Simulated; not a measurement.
## An extra electron or hole in a frame of liquid K2CO3 from 1100 K (108 atoms)

Does an extra electron or hole in a frame of liquid K2CO3 from 1100 K (108 atoms) stay spread out, or do the atoms trap it?

Method: Kohn-Sham DFT, PBE, PAW (set soft_2), plane waves.

## (1) Starting point

The cell holds 108 atoms: 18 C, 54 O and 36 K. Cell: a = 12.892 Å, b = 12.892 Å, c = 12.892 Å, α = 90.0°, β = 90.0°, γ = 90.0°. 36 K+, 18 CO3 2- placed at random, at 1.93 g/cm³; overlaps pushed apart, then 10 ps at 1500 K with harmonic planar carbonate ions with charges +1 on C and -1 on O; Joung-Cheatham ions (J. Phys. Chem. B 112, 9020 (2008)); charges of ions scaled by 0.8. Snapshot after 20 ps at 1100 K and fixed volume. The starting density is a measured one.

Limits known from the start: The network of bonds at the start is that of the classical potential that made the cell, and needn't be the one that DFT or experiment would give. Sampling is at Γ alone, for a cell whose shortest periodic width is 13 Å. The liquid is relaxed first, so the results are those of a frozen frame at zero temperature.

## (2) Single point at the start

The forces at the start show how far the geometry lies from a minimum of this functional.

input.yaml

```yaml
crystal:
  lattice:
    - [12.89176, 0.0, 0.0]
    - [0.0, 12.89176, 0.0]
    - [0.0, 0.0, 12.89176]
  atoms:
    - { symbol: C, position: [0.24782, 0.39082, 0.6694] }
    - { symbol: O, position: [0.16002, 0.3771, 0.70888] }
    - { symbol: O, position: [0.31356, 0.31801, 0.66163] }
    - { symbol: O, position: [0.27245, 0.48865, 0.65922] }
    - { symbol: C, position: [0.9085, 0.59623, 0.98493] }
    - { symbol: O, position: [0.90966, 0.6853, 0.01927] }
    - { symbol: O, position: [0.83927, 0.56401, 0.92597] }
    - { symbol: O, position: [0.99488, 0.54414, 0.00923] }
    - { symbol: C, position: [0.84089, 0.16064, 0.19352] }
    - { symbol: O, position: [0.88428, 0.24767, 0.1809] }
    - { symbol: O, position: [0.76094, 0.14882, 0.1537] }
    - { symbol: O, position: [0.87042, 0.09118, 0.26783] }
    - { symbol: C, position: [0.7906, 0.10246, 0.61971] }
    - { symbol: O, position: [0.69366, 0.13458, 0.62247] }
    - { symbol: O, position: [0.82251, 0.03691, 0.68185] }
    - { symbol: O, position: [0.85324, 0.16564, 0.56338] }
    - { symbol: C, position: [0.9937, 0.06249, 0.89216] }
    - { symbol: O, position: [0.00699, 0.15569, 0.88415] }
    - { symbol: O, position: [0.9083, 0.02539, 0.91315] }
    - { symbol: O, position: [0.07732, 0.0154, 0.91266] }
    - { symbol: C, position: [0.30076, 0.95558, 0.64073] }
    - { symbol: O, position: [0.25289, 0.87155, 0.63634] }
    - { symbol: O, position: [0.40523, 0.95448, 0.62159] }
    - { symbol: O, position: [0.25906, 0.03298, 0.67807] }
    - { symbol: C, position: [0.24961, 0.95761, 0.26269] }
    - { symbol: O, position: [0.21875, 0.99747, 0.17695] }
    - { symbol: O, position: [0.19457, 0.88711, 0.29225] }
    - { symbol: O, position: [0.33723, 0.9847, 0.29103] }
    - { symbol: C, position: [0.63949, 0.38254, 0.86797] }
    - { symbol: O, position: [0.60391, 0.47192, 0.84812] }
    - { symbol: O, position: [0.7294, 0.36221, 0.90737] }
    - { symbol: O, position: [0.57424, 0.30109, 0.83619] }
    - { symbol: C, position: [0.22275, 0.33095, 0.00383] }
    - { symbol: O, position: [0.2349, 0.23477, 0.01889] }
    - { symbol: O, position: [0.17552, 0.38474, 0.07507] }
    - { symbol: O, position: [0.25652, 0.37556, 0.92684] }
    - { symbol: C, position: [0.56473, 0.98874, 0.97356] }
    - { symbol: O, position: [0.61263, 0.91211, 0.9385] }
    - { symbol: O, position: [0.50809, 0.03105, 0.91163] }
    - { symbol: O, position: [0.55111, 0.00427, 0.07483] }
    - { symbol: C, position: [0.22527, 0.30008, 0.40094] }
    - { symbol: O, position: [0.19567, 0.2146, 0.43645] }
    - { symbol: O, position: [0.31815, 0.3222, 0.42138] }
    - { symbol: O, position: [0.16693, 0.36694, 0.37165] }
    - { symbol: C, position: [0.52884, 0.34045, 0.29401] }
    - { symbol: O, position: [0.56778, 0.41716, 0.24942] }
    - { symbol: O, position: [0.54988, 0.31018, 0.38037] }
    - { symbol: O, position: [0.47042, 0.28718, 0.2351] }
    - { symbol: C, position: [0.69142, 0.82512, 0.2953] }
    - { symbol: O, position: [0.66256, 0.74576, 0.24008] }
    - { symbol: O, position: [0.62501, 0.88496, 0.31586] }
    - { symbol: O, position: [0.79464, 0.82448, 0.30375] }
    - { symbol: C, position: [0.59471, 0.70707, 0.63249] }
    - { symbol: O, position: [0.5301, 0.76052, 0.59333] }
    - { symbol: O, position: [0.66468, 0.74488, 0.69592] }
    - { symbol: O, position: [0.60185, 0.60888, 0.61626] }
    - { symbol: C, position: [0.30195, 0.65318, 0.33149] }
    - { symbol: O, position: [0.35175, 0.68236, 0.25631] }
    - { symbol: O, position: [0.3436, 0.6338, 0.42235] }
    - { symbol: O, position: [0.21296, 0.62196, 0.3231] }
    - { symbol: C, position: [0.34399, 0.71091, 0.96128] }
    - { symbol: O, position: [0.3601, 0.79603, 0.99682] }
    - { symbol: O, position: [0.25239, 0.68951, 0.93379] }
    - { symbol: O, position: [0.42564, 0.6619, 0.92559] }
    - { symbol: C, position: [0.01705, 0.71896, 0.70331] }
    - { symbol: O, position: [0.97137, 0.79257, 0.67032] }
    - { symbol: O, position: [0.07821, 0.66682, 0.64383] }
    - { symbol: O, position: [0.99486, 0.6766, 0.78734] }
    - { symbol: C, position: [0.87964, 0.45641, 0.43305] }
    - { symbol: O, position: [0.93172, 0.50233, 0.37371] }
    - { symbol: O, position: [0.80116, 0.49246, 0.47641] }
    - { symbol: O, position: [0.91485, 0.3712, 0.45258] }
    - { symbol: K, position: [0.55135, 0.09676, 0.27536] }
    - { symbol: K, position: [0.01824, 0.04428, 0.13781] }
    - { symbol: K, position: [0.45557, 0.2307, 0.96812] }
    - { symbol: K, position: [0.44922, 0.46652, 0.52932] }
    - { symbol: K, position: [0.72748, 0.27885, 0.469] }
    - { symbol: K, position: [0.40642, 0.468, 0.87019] }
    [... 24 atom lines left out ...]
    - { symbol: K, position: [0.85504, 0.62278, 0.23154] }
    - { symbol: K, position: [0.07449, 0.7972, 0.91543] }
    - { symbol: K, position: [0.53647, 0.58885, 0.38485] }
    - { symbol: K, position: [0.27347, 0.18772, 0.20335] }
    - { symbol: K, position: [0.73539, 0.38068, 0.10923] }
    - { symbol: K, position: [0.22261, 0.18738, 0.80045] }
kpoints:
  mp_grid: { grid: [1, 1, 1] }
hamiltonian:
  xc: pbe
scf:
  occupations: { method: fixed }
output:
  forces: true
```

Command:

```console
> dft run input.yaml --threads 4 --pin off --max-ram 8192MiB --backend cpu --events-out ev --progress --plain --runs-dir out
```

Numbers of over 12 decimals in the logs are rounded to 6 here.

What it wrote:

```text
Engine: dft, aarch64-unknown-linux-gnu
Pseudopotentials: kind: paw
Pseudopotential: C, paw, valence charge 4, recommended cutoff 420 eV (normal), C.paw
Pseudopotential: O, paw, valence charge 6, recommended cutoff 420 eV (normal), O.paw
Pseudopotential: K, paw, valence charge 9, recommended cutoff 420 eV (normal), K.paw
[... 5 lines on functional and potentials left out ...]
Crystal: 108 atoms, lattice volume = 2142.578 Å³
Basis set: ecut = 420 eV, 41923 PW (Γ), exchange–correlation on 180×180×180 points (8 copies of the dense FFT grid, shifted against one another)
Bands: 468, of which v1, the nominal top of the filled ones, is band 360 counted from 1 (359 counted from 0)
Symmetry: 1 space group operations
Space group: P1 (ITA 1), of the structure as read, at distance tolerance 1.3e-4 Å
k-points: 1
[... 7 lines on functional and potentials left out ...]
Initial density: superposition of atomic densities (neutral atoms: chi_scale 0, normalization atom), corrected by the library's trained network
Initial wavefunctions: pseudopotential atomic-orbital guess
Functional: x = pbe(κ = 0.804, μ = 0.219515), c = pbe(β = 0.066725)
SCF iter   1: F=—  HF=-90550.218143 eV  |F-HF|=—  |Δ(HF+E_count)|=         —  Δρ=2.86e-3  dr2=3.70e-1  ethr=1.77e-3  ⟨swp⟩=6.0  Hψ=1482  notcnv=0  defer=104
preconditioner: auto → Resta (q_TF=auto, 2.275 Å⁻¹)  ε∞=2.7  [insulator: Δε(μ)=1.577 eV  Ē_g=15.386 eV  n_scr=436 (ndim 8)  ℏωp=20.3 eV  f_vac=0.248  ε∞_Penn≈2.7]
SCF iter   2: F=—  HF=-90550.169279 eV  |F-HF|=—  |Δ(HF+E_count)|=   4.89e-2  Δρ=1.52e-3  dr2=8.96e-2  ethr=5.13e-5  ⟨swp⟩=3.0  Hψ=813  notcnv=0  defer=106
SCF iter   3: F=—  HF=-90550.169721 eV  |F-HF|=—  |Δ(HF+E_count)|=   4.42e-4  Δρ=8.89e-4  dr2=3.39e-2  ethr=1.24e-5  ⟨swp⟩=3.0  Hψ=689  notcnv=0  defer=106
SCF iter   4: F=—  HF=-90550.167153 eV  |F-HF|=—  |Δ(HF+E_count)|=   2.57e-3  Δρ=4.86e-4  dr2=6.78e-3  ethr=4.70e-6  ⟨swp⟩=3.0  Hψ=783  notcnv=0  defer=106
SCF iter   5: F=—  HF=-90550.166551 eV  |F-HF|=—  |Δ(HF+E_count)|=   6.02e-4  Δρ=1.97e-4  dr2=7.80e-4  ethr=9.42e-7  ⟨swp⟩=3.0  Hψ=880  notcnv=0  defer=106
SCF iter   6: F=—  HF=-90550.166772 eV  |F-HF|=—  |Δ(HF+E_count)|=   2.21e-4  Δρ=1.07e-4  dr2=2.24e-4  ethr=1.08e-7  ⟨swp⟩=3.0  Hψ=783  notcnv=0  defer=106
SCF iter   7: F=—  HF=-90550.166825 eV  |F-HF|=—  |Δ(HF+E_count)|=   5.22e-5  Δρ=3.32e-5  dr2=2.37e-5  ethr=3.11e-8  ⟨swp⟩=3.0  Hψ=779  notcnv=0  defer=106
SCF iter   8: F=—  HF=-90550.167724 eV  |F-HF|=—  |Δ(HF+E_count)|=   9.00e-4  Δρ=1.37e-5  dr2=4.38e-6  ethr=3.29e-9  ⟨swp⟩=3.0  Hψ=810  notcnv=0  defer=103
SCF iter   9: F=—  HF=-90550.167726 eV  |F-HF|=—  |Δ(HF+E_count)|=   1.86e-6  Δρ=5.41e-6  dr2=6.20e-7  ethr=6.08e-10  ⟨swp⟩=2.0  Hψ=686  notcnv=0  defer=103
SCF iter  10: F=—  HF=-90550.167726 eV  |F-HF|=—  |Δ(HF+E_count)|=   4.30e-7  Δρ=2.93e-6  dr2=1.72e-7  ethr=8.61e-11  ⟨swp⟩=3.0  Hψ=687  notcnv=0  defer=104
SCF iter  11: F=-90550.167726 eV  HF=-90550.167726 eV  |F-HF|=7.23e-9  |Δ(HF+E_count)|=  7.86e-10  Δρ=9.03e-7  dr2=1.74e-8  ethr=1.39e-11  ⟨swp⟩=4.0  Hψ=1316  notcnv=0
SCF 1 converged in 11 iterations: F = -90550.167726 eV  dr2 = 1.74e-8
  greatest PAW one-centre occupation: 0.988 electrons in one spin orbital (limit 2), on the K atom at site 92 (counted from 0), in its partial waves of l = 0
SCF converged after 11 iterations
Free energy (F): -90550.167726 eV
Harris-Foulkes:  -90550.167726 eV  (|F-HF|=7.23e-9)
Internal energy: -90550.167726 eV  (E = F + TS)
E sigma→0 (E₀):  -90550.167726 eV
Fermi energy:    4.125641 eV
--- Per-component energies (eV) ---
  E_band       = -6163.788800
  E_kinetic    = 20385.092875
  E_local      = -59127.343547  (includes V_loc(G=0)·N_el)
  E_nonlocal   = 3567.838471
  E_hartree    = 22126.582832
  E_xc         = -9737.807675
  E_vxc        = -12117.794778  (∫ρ·V_xc dr)
  E_paw        = -38499.745381  (= ΣΔE_a)
  E_vpaw       = -3124.878119  (= ΣTr[D̂ρ^β])
  E_aug_tail   = 0.134629  (compensation charges beyond the density's cutoff)
  E_ewald      = -29264.919931
  E_smearing   = -0.000000  (= −TS)
  E_closure    = -0.000000  (closes the sum)
  Σ components = -90550.167726   (vs F -90550.167726, Δ=0.00e0)
--- Forces (eV/Å), atoms counted from 1 ---
  atom   1  C      1.73046285     1.11771225     1.43980761
  atom   2  O     -3.52289737    -1.56535065     0.41553036
  atom   3  O      0.86149988    -0.48720002    -0.55377895
  atom   4  O      1.43873290     1.13601123    -1.13231561
  atom   5  C      3.07569913    -1.92980596    -0.55069100
  atom   6  O     -0.87405190     5.53331321     2.14781940
  atom   7  O     -1.74851837    -1.18065230    -1.11827810
  atom   8  O     -0.45673816    -1.58925519     0.15693853
  atom   9  C      3.88669197    -0.10747482     5.92378746
  atom  10  O      3.62457498     2.45326479    -0.18040143
  atom  11  O     -8.93183712    -2.34564103    -4.92660217
  atom  12  O      0.90719565     0.47531586    -1.05293298
  atom  13  C     -0.95287382     5.09603013    -1.19430379
  atom  14  O     -0.23948747    -1.30001809    -0.63297462
[...]
atom 107  K     -0.49728717    -0.35139939     0.16606137
  atom 108  K     -0.26745609     0.51807033    -0.22225606
  max |Σ_I F_I| component: 5.74e-5 eV/Å
```

It took 36 s on 4 threads of Arm Neoverse V1, shared host; peak memory 2.6 GiB.

The r.m.s. force at the start is 2.4 eV/Å.

(Continued in part 2 of 4.)

[Logs are printed without paths, hosts, clocks, repeated set-up lines and the standing remarks that a program may print on its own settings, such as how far it seeks lower states.]

[Hosts, paths, dates, database ids (printed as entryN), source tags and the programs' standing remarks are cut or masked in the printed files.]
